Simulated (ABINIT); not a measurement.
SnO2 (Cassiterite), treated twice.

```xyz
6
Lattice="4.7380 0.0000 0.0000 0.0000 4.7380 0.0000 0.0000 0.0000 3.1865" Properties=species:S:1:pos:R:3 pbc="T T T"
Sn    0.0000    0.0000    0.0000
Sn    2.3690    2.3690    1.5933
O     1.4550    1.4550    0.0000
O     0.9140    3.8240    1.5933
O     3.2830    3.2830    0.0000
O     3.8240    0.9140    1.5933
```

The cell and positions come from the Crystallography Open Database and are kept as given unless a step says otherwise.

The first (ABINIT, G0W0 on LDA, norm-conserving files, 2×2×4 mesh, 132 bands, screening to 106.1 eV, Godby-Needs plasmon pole) moved the gap on the mesh from 1.14 eV to 2.91 eV.

**Question.** What gap does the second give (ABINIT, evGW0 on LDA, norm-conserving files, 2×2×4 mesh, 132 bands, screening to 106.1 eV, Godby-Needs plasmon pole, carried to self-consistency)?

3.16 eV, that is +0.25 eV from the first. Updating the levels in G widens the gap a little.

The 2×2×4 mesh is coarse for this cell, which bears on the long-range parts of exchange and screening.

The many-body steps are scalar-relativistic: spin-orbit coupling is not in them.

Wall times in the study that this comes from, which may hold more runs than are used here (ABINIT, LDA, SnO2, 6 atoms, cutoff 42 Ha), all on 8 MPI ranks of Arm Neoverse V2, shared host:

| run | k-mesh | bands | screening cutoff | frequencies | runs | wall time |
| --- | --- | --- | --- | --- | --- | --- |
| SCF | 4×4×6 | – | – | – | 1 | 38 s |
| states at fixed density | 2×2×4 | 144 | – | – | 1 | 60 s |
| screening | 2×2×4 | 132 | 3.9 Ha | plasmon pole | 1 | 45 s |
| G0W0 self-energy | 2×2×4 | 132 | 3.9 Ha | plasmon pole | 1 | 11 s |
| evGW0 self-energy, one cycle | 2×2×4 | 132 | 3.9 Ha | plasmon pole | 3 | 61 s each |

Each time is that of one step. Some steps read the files of earlier runs, which need not all be listed here.

[Paths, hosts, dates, memory and timing lines, banners, echoed tables and standing remarks are left out of the program output.]

[Logs are printed without paths, hosts, clocks, repeated set-up lines and the standing remarks that a program may print on its own settings, such as how far it seeks lower states.]

[Runs of the session that timed out or met a known fault of the program may be left out.]

[Hosts, paths, dates, database ids (printed as entryN), source tags and the programs' standing remarks are cut or masked in the printed files.]

[G0W0 gaps are taken among the corrected bands and points alone; a level outside them can change the order at an edge.]

[Where the unnamed code stands beside ABINIT at settings called matched, ABINIT's density can come from a denser mesh and the files from another edition; pairs whose starting gaps differed by over 0.03 eV were left out, so agreement reads better than it is.]
